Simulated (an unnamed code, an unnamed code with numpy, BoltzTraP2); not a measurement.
# HCl: Seebeck coefficient, 900 K against p-type doping, fitted and tested on a withheld row

System: HCl, 1 H and 1 Cl in the cell, space group I4mm. Cell as run: a = 3.832, b = 3.832, c = 3.832 Å, angles 118.6, 118.6, 92.5°, 2 atoms. From the study “Carriers in HCl”.

Method: DFT PBEsol, scalar-relativistic, plane waves, PAW (unnamed code). Settings shared by all rows: cutoff 420 eV. Semilocal functionals usually give gaps that are too small, and light masses that are too light along with them.

Boltzmann transport in rigid bands with a constant relaxation time, without phonon drag. Mean of the diagonal.

Results; the value marked ? is withheld:

```
p-type doping (cm⁻³)  Seebeck coefficient, 900 K (μV/K)
            1.000e17                             1059.4
            1.000e18                                  ?
            3.000e18                              766.3
            1.000e19                              662.6
            3.000e19                              568.1
            1.000e20                              464.7
            3.000e20                              371.0
            1.000e21                              270.7
```

Q: What Seebeck coefficient, 900 K should the row at p-type doping = 1.000e18 cm⁻³ hold? Fit a suitable law to the other rows.

**Law.** For a non-degenerate semiconductor the Seebeck coefficient moves by (k/e) ln 10 = 198 μV/K for each decade of carriers, a straight line in log10 n. Only rows with |S| over 200 μV/K (a picked bound, near the onset of degeneracy) and past any maximum of |S| are used. In symbols, S = c0 + c1 log10 n, with Seebeck coefficient, 900 K in μV/K.

**Fit.** Least squares on 7 rows: the means are 19.3473 for log10 n and 594.686 for the value; the sums about the means are Sxx = 10.8383 and Sxy = -2140.21. So c1 = Sxy/Sxx = -197.466 and c0 = 594.686 − c1 × 19.3473 = 4415.12.

```
p-type doping (cm⁻³)  log10 n  computed      fit  computed − fit
            1.000e17       17    1059.4  1058.20            1.20
            3.000e18   18.477     766.3   766.54           -0.24
            1.000e19       19     662.6   663.27           -0.67
            3.000e19   19.477     568.1   569.07           -0.97
            1.000e20       20     464.7   465.80           -1.10
            3.000e20   20.477     371.0   371.61           -0.61
            1.000e21       21     270.7   268.33            2.37
```

The slope is -197 μV/K a decade, 100 % of the non-degenerate 198.

**Prediction.** At p-type doping = 1.000e18 cm⁻³, log10 n = 18, so the law predicts 860.73 μV/K. The computed value is 861.0 μV/K, 0.27 above the prediction (under 0.1 % of it). The row lies between fitted rows, so this is an interpolation. The miss is smaller than the rms residual of the fit, 1.20.

Wall times in the study that this comes from, which may hold more runs than are used here (unnamed code, PBEsol, HCl, 2 atoms, cutoff 420 eV), all on 2 threads of Arm Neoverse V2, shared host:

| run | k-mesh | dense mesh | runs | wall time |
| --- | --- | --- | --- | --- |
| SCF | 6×6×6 | – | 1 | 0.88 s |
| cell relaxation | 8×8×8 | – | 3 | 3.2 to 31 s each |
| SCF, dense-mesh levels and bands, from a saved state | 8×8×8 | 16×16×16 | 1 | 9.4 s |
| SCF and states at listed k-points, from a saved state | 8×8×8 | – | 1 | 4.2 s |

[Launcher and loader lines and one remark on files are left out of these logs.]

[Logs are printed without paths, hosts, clocks, repeated set-up lines and the standing remarks that a program may print on its own settings, such as how far it seeks lower states.]

[Hosts, paths, dates, database ids (printed as entryN), source tags and the programs' standing remarks are cut or masked in the printed files.]
